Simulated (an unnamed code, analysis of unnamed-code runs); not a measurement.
## Li6MgBr8 (Fm-3m):V_Br (site 2), thermodynamic levels from a 60-atom cell

Charge states of V_Br (site 2) in Li6MgBr8 (Fm-3m), set against the band edges. Model: a cell of 60 host atoms with 1 Br taken out.

Calculated with the unnamed code; place-levels on LDA runs: charge-transition levels and formation energies with image-charge correction and potential alignment at the atomic sites.

## (1) The starting structure

The cell holds 59 atoms: 24 Li, 4 Mg and 31 Br. Its edges and angles: a = 10.635 Å, b = 10.635 Å, c = 10.635 Å, α = 90.0°, β = 90.0°, γ = 90.0°. It derives from Li6MgBr8 (space group Fm-3m). Nearest the centre at fractional (0.250, 0.250, 0.750): Li2 at 2.66 Å, Li7 at 2.66 Å, Li13 at 2.66 Å, Li9 at 2.66 Å, Li21 at 2.66 Å, Li17 at 2.66 Å, Br54 at 3.76 Å, Br48 at 3.76 Å.

Known beforehand: the electronic dielectric constant, 3.52, and the static one, 11.03, from a response run on this crystal (DFPT, PBEsol) at that run's own cell.

The cell's shortest repeat is 10.6 Å.

## (2) The runs of each charge state

Levels follow from differences of total energies between charge states, each relaxed by itself.

Each atom starts 0.08 Å or so off its site in a random direction: a symmetric start keeps its symmetry, and would miss off-centre moves and Jahn–Teller distortions. Forces are taken at the zone centre alone. The cell holds 1 electron fewer than the neutral one, with a uniform background that keeps it neutral on the whole.

The sampling was tested on the host first: at the k-points planned (1x1x1 Gamma-centred) its energy lies 0.014 eV an atom from the dense-mesh value, under the bound of 0.02 eV set for this test; that bounds the host's error, not the defect's.

One of the inputs; charge, spin and start change from state to state.

Contents of qp1.relax_smeared/input.yaml:

```yaml
crystal:
  lattice:
    - [10.63463671, 0.0, 0.0]
    - [0.0, 10.63463671, 0.0]
    - [0.0, 0.0, 10.63463671]
  atoms:
    - { symbol: Li, position: [0.25, 0.0, 0.25] }
    - { symbol: Li, position: [0.25, 0.5, 0.75] }
    - { symbol: Li, position: [0.75, 0.0, 0.75] }
[... 4 atom lines left out ...]
    - { symbol: Li, position: [0.5, 0.75, 0.25] }
[... 1 atom line left out ...]
    - { symbol: Li, position: [0.0, 0.75, 0.25] }
[... 3 atom lines left out ...]
    - { symbol: Li, position: [0.25, 0.5, 0.25] }
[... 3 atom lines left out ...]
    - { symbol: Li, position: [0.25, 0.75, 0.5] }
[... 3 atom lines left out ...]
    - { symbol: Li, position: [0.25, 0.75, 0.0] }
[... 3 atom lines left out ...]
    - { symbol: Mg, position: [0.0, 0.5, 0.5] }
    - { symbol: Mg, position: [0.5, 0.0, 0.5] }
[... 9 atom lines left out ...]
    - { symbol: Br, position: [0.0, 0.2470069, 0.0] }
[... 1 atom line left out ...]
    - { symbol: Br, position: [0.5, 0.2470069, 0.5] }
[... 1 atom line left out ...]
    - { symbol: Br, position: [0.2529931, 0.0, 0.5] }
    - { symbol: Br, position: [0.2529931, 0.5, 0.0] }
[... 2 atom lines left out ...]
    - { symbol: Br, position: [0.2470069, 0.0, 0.0] }
    - { symbol: Br, position: [0.2470069, 0.5, 0.5] }
[... 2 atom lines left out ...]
    - { symbol: Br, position: [0.0, 0.0, 0.7529931] }
[... 2 atom lines left out ...]
    - { symbol: Br, position: [0.5, 0.5, 0.7529931] }
[... 1 atom line left out ...]
    - { symbol: Br, position: [0.0, 0.5, 0.7470069] }
    - { symbol: Br, position: [0.5, 0.0, 0.7470069] }
[... 1 atom line left out ...]
    - { symbol: Br, position: [0.0, 0.2529931, 0.5] }
[... 1 atom line left out ...]
    - { symbol: Br, position: [0.5, 0.2529931, 0.0] }
    - { symbol: Br, position: [0.5, 0.7529931, 0.5] }
  supercell: [1, 1, 1]
  defects: [{ vacancy: 32 }]
total_charge: 1
basis:
  ecutwfc: 420
  xc_grid: 2
hamiltonian:
  xc: lda
kpoints:
  mp_grid: { grid: [1, 1, 1] }
scf:
  occupations: { method: fermi_dirac, width: 0.01 }
  max_iter: 60
output:
  forces: true
  charged_corrections: { epsilon: 3.52, static_epsilon: 11.03 }
relax:
  f_tol: 0.01
  max_steps: 80
  random_displacement: { amplitude: 0.08, seed: 7 }
checkpoint:
  write: "../qp1.relax_smeared.run"
  compress: false
  write_wavefunctions: true
  write_every: 100000
```

Started as:

```bash
$ dft run input.yaml --threads 4 --pin off --max-ram 7536MiB --backend cpu --events-out ev --progress --plain --runs-dir out
```

The run of this state that the levels use, under LDA:

Contents of qp1.point/input.yaml:

```yaml
crystal:
  checkpoint: "../qp1.relax_smeared.run"
  host: checkpoint
total_charge: 1
basis:
  ecutwfc: 420
  xc_grid: 2
hamiltonian:
  xc: lda
kpoints:
  mp_grid: { grid: [1, 1, 1] }
scf:
  occupations: { method: fermi_dirac, width: 0.01 }
  max_iter: 60
output:
  forces: true
  eigenvalues: true
  charged_corrections:
    epsilon: 3.52
    static_epsilon: 11.03
    defect_position: [0.25, 0.25, 0.75]
  eigenstates: { localisation: true }
  populations: true
  band_densities: [{ bands: [v1, v1] }, { bands: [c1, c1] }]
  write_density: true
  write_potential: true
  volumetric_format: npy
checkpoint:
  write: "../qp1.point.run"
  compress: false
  write_wavefunctions: false
  write_every: 100000
```

Relaxations under LDA at the zone centre alone; times on 4 threads of Arm Neoverse V2, shared host:

| charge | moment (μB) | occupations | outcome | steps | largest displacement against the far atoms (Å) | time |
| --- | --- | --- | --- | --- | --- | --- |
| +1 | 0 | fermi-dirac | converged | 4 | 0.22 | 20 s |
| 0 | 1 | fermi-dirac | converged | 4 | 0.03 | 38 s |

Single points under LDA at the zone centre alone; times on 4 threads of Arm Neoverse V2, shared host:

```
charge  moment (μB)  occupations    outcome   time
    +1            0  fermi-dirac  converged  8.1 s
     0            1  fermi-dirac  converged   23 s
```

Distances (Å) from the ideal centre to the nearest atoms after relaxation with LDA:

```
charge  moment (μB)       1.       2.       3.       4.       5.       6.
     0            1  Li 2.65  Li 2.65  Li 2.65  Li 2.65  Li 2.66  Li 2.66
    +1            0  Li 2.87  Li 2.87  Li 2.88  Li 2.88  Li 2.89  Li 2.89
```

## (3) Levels against the band edges, LDA

A charged cell interacts with its images and the background, and its potential has another zero than the host's. place-levels removes the first by a point-charge model, screened by the static dielectric constant since the ions have relaxed around the charge, and the second by comparing potentials at atoms far from the defect.

The host is a run of the defect-free crystal in the same cutoffs, grids and k-points, so that basis and sampling errors cancel in part in the differences. Its band edges come from a run of the primitive cell that searches the zone for them. Chemical potentials are energies per atom of Br (solid Br2 (Cmce)), run with the same functional and cutoff.

Contents of levels.point.yaml:

```yaml
host:
  run: host.point.run
  levels_from: { run: edges.point.run }
states: [qp1.point.run, q0_M1.point.run]
geometry_from:
  qp1.point.run: qp1.relax_smeared.run
  q0_M1.point.run: q0_M1.relax_smeared.run
  host.point.run: host.relax.run
chemical_potentials:
  Br:
    energy: -2693.842563
    dataset: "<sha256 of the dataset>"
epsilon: 3.52
static_epsilon: 11.03
vertical:
  - { from: qp1.point.run, to: qp1.point_neutral.run }
```

Started as:

```bash
$ dft place-levels levels.point.yaml -- --threads 4 --pin off --max-ram 7536MiB
```

Numbers of over 12 decimals in the logs are rounded to 6 here.

The program printed:

```text
[... repeated set-up lines and file paths are left out, and long positions are rounded to six places ...]
(+1/0) 3.728 eV above the valence edge, 0.940 eV under the conduction edge
formation energy of charge +1: +0.204 eV with the Fermi level at the valence edge
formation energy of charge 0: +3.932 eV with the Fermi level at the valence edge
vertical +1 to 0: no energy, since no alignment is typed
  the change from vertical[0].from (qp1.point.run) to vertical[0].to (qp1.point_neutral.run): by its potential at epsilon 3.52 it stands at 0.251 0.249 0.750, with an rms radius of about 3.2 Å (1.8 1.8 1.8 Å across the planes of the cell's vectors); [...]
  edges by lda of host.levels_from (edges.point.run), its mesh sampled to repeats of 37.60 Å (the valence edge -0.016 eV and the conduction edge -0.007 eV from those of the host's own run), gap 4.667 eV; the host is sampled to repeats of 10.63 Å
  the defect's cells are sampled to repeats of 10.63 Å, like sampling
  charge +1: -96051.5673 eV with its correction of -0.065 eV, at epsilon 11.03, aligned at sites: -0.2389 eV, mean over 37 atomic sites at or beyond 5.32 Å from the defect at [0.2500, 0.2500, 0.7500], with +0.000000 for the charge's moments and without [...]
  charge 0: +0.000 eV for its dipole among its images, +0.000 omitted
  of states[0] (qp1.point.run): its only k-point is the zone centre, where a defect's energies can be off by tenths of an eV or more: see "From the zone centre to a mesh" in the quickstart
  of states[1] (q0_M1.point.run): its only k-point is the zone centre, where a defect's energies can be off by tenths of an eV or more: see "From the zone centre to a mesh" in the quickstart
  of vertical[0].from (qp1.point.run): its only k-point is the zone centre, where a defect's energies can be off by tenths of an eV or more: see "From the zone centre to a mesh" in the quickstart
  of vertical[0].to (qp1.point_neutral.run): its only k-point is the zone centre, where a defect's energies can be off by tenths of an eV or more: see "From the zone centre to a mesh" in the quickstart
```

Elapsed: 0.2 s, on 4 threads of Arm Neoverse V2, shared host.

Levels between the charges placed, in eV above the valence top:

|  | gap (eV) | (+1/0) |
| --- | --- | --- |
| LDA | 4.67 | 3.73 |

Corrections by state:

```
charge  moment (μB)  image terms and alignment (eV)  band filling (eV)  ε used  over the lowest of its charge, as the program ranks them, band filling apart (eV)
    +1          0.0                          -0.065                  -   11.03                                                                              0.000
     0          1.0                           0.000                  -       -                                                                              0.000
```

The charged structures listed were also run neutral, and place-levels reads from each pair, by the potential or the spins, how wide the charge is by which they differ; that can be the carrier of either run.

```csv
charge,rms radius (Å),spread where it is widest against the cell (Å),wide from (Å),reading
+1,3.2,1.83,1.84,narrow
```

The neutral runs of these pairs need not share the spin of the lowest neutral state, and very wide values only mean spread over the cell.

From the program's caveats on the states, each cut to its opening words:

- charge +1, 0 (1 μB): its only k-point is the zone centre, where a defect's energies can be off by tenths of an eV or more

Chemical potentials of the elements' reference phases, run alike. Formation energies (elemental references), with the Fermi level at the valence top and at the conduction bottom (gap 4.67 eV):

```csv
charge,at valence top (eV),at conduction bottom (eV),correction included (eV)
+1,0.20,4.87,-0.06
0,3.93,3.93,0.00
```

Fermi level (eV), lowest formation energy (eV) and a bar:
```
     0.00       0.20 
     0.42       0.63 ###
     0.85       1.05 #######
     1.27       1.48 ##########
     1.70       1.90 ##############
     2.12       2.32 #################
     2.55       2.75 #####################
     2.97       3.18 ########################
     3.40       3.60 ###########################
     3.82       3.93 ##############################
     4.24       3.93 ##############################
     4.67       3.93 ##############################
```

## (4) Summary of results

* gap of the host: 4.67 eV (LDA)
* level (plus 1/0): 3.73 eV above the valence top
* lowest of the charges placed, just above the valence top (0.02 eV): +1
* lowest of the charges placed, just below the conduction bottom (0.02 eV): 0
* lowest formation energy at mid-gap of the charges run, elemental references: 2.54 eV

Of the charges placed (0 and +1), the lowest changes at 3.73 eV (+1/0) above the valence top, in a gap of 4.67 eV. Charges above +1 and below 0 were not placed, so these runs say nothing of levels that involve them. States placed: +1 at 0 μB; 0 at 1 μB. Other spin states or structures, where not listed, weren't placed. What this leaves open: sampling at the zone centre alone can move energies of charged and open-shell states by tenths of an eV or more in cells of this size; LDA makes the gap too small and tends to spread out bound carriers.

[Logs are printed without paths, hosts, clocks, repeated set-up lines and the standing remarks that a program may print on its own settings, such as how far it seeks lower states.]

[Hosts, paths, dates, database ids (printed as entryN), source tags and the programs' standing remarks are cut or masked in the printed files.]

[Where a table of states has a column of steps, it counts the stored structures, which are thinned; the runs took as many ionic steps or more.]

[A defect's name tells the site on which it was built; relaxed atoms can leave that site.]

[For some hosts the program warned that the k-mesh of the response run may be too coarse for force constants and the static dielectric constant; such warnings are not shown here.]
